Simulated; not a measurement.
In doubt: one-shot GW on d or f shells is unsure, so the values of those runs are not to be relied on.

Rows from a G0W0 calculation on Cu2SO4 (layers cut from the bulk crystal) (G0W0 on PBE, plane waves, PAW; 2×4×1 mesh, 442 empty bands, screening to 45 eV), in eV. Spin-orbit coupling is left out.

```tsv
row	k	band	start	Σx	Σc at the solution	Vxc
A	(-0.500, 0.000, 0.000)	c1	-2.154	-18.840	-2.881	-23.293
B	Γ	c2	-1.642	-6.380	-2.352	-9.884
C	(-0.500, 0.000, 0.000)	c2	-1.529	-6.771	-2.688	-10.653
D	Γ	v1	-5.703	-40.079	5.366	-33.244
E	(-0.500, 0.000, 0.000)	v1	-5.421	-38.699	4.881	-32.419
F	Γ	c1	-3.321	-18.544	-2.420	-22.430
```

Question: Give the quasiparticle energies and the shift of each level.

The quasiparticle equation reads E = start + Σx + Σc(E) − Vxc.

```tsv
row	E (eV)	shift (eV)
A	-0.582	+1.572
B	-0.490	+1.151
C	-0.336	+1.193
D	-7.172	−1.470
E	-6.819	−1.399
F	-1.856	+1.466
```

The gap over the computed points goes from 2.10 eV to 4.96 eV.

Limits: not at the basis limit; coarse mesh for a sheet; d shell near the gap, gap tends to lie low.

Run time: 2.9 min on 4 threads of Arm Neoverse V1, shared host (G0W0, PBE, Cu2SO4, 7 atoms, k-mesh 2×4×1, cutoff 420 eV, 442 empty bands, screening cutoff 45 eV, contour deformation).

[Paths, hosts, dates, memory and timing lines, banners, echoed tables and standing remarks are left out of the program output.]

[Logs are printed without paths, hosts, clocks, repeated set-up lines and the standing remarks that a program may print on its own settings, such as how far it seeks lower states.]

[Runs of the session that timed out or met a known fault of the program may be left out.]

[Cells called generated may have been cut or substituted from an entry of the Crystallography Open Database or the Materials Project.]

[Hosts, paths, dates, database ids (printed as entryN), source tags and the programs' standing remarks are cut or masked in the printed files.]
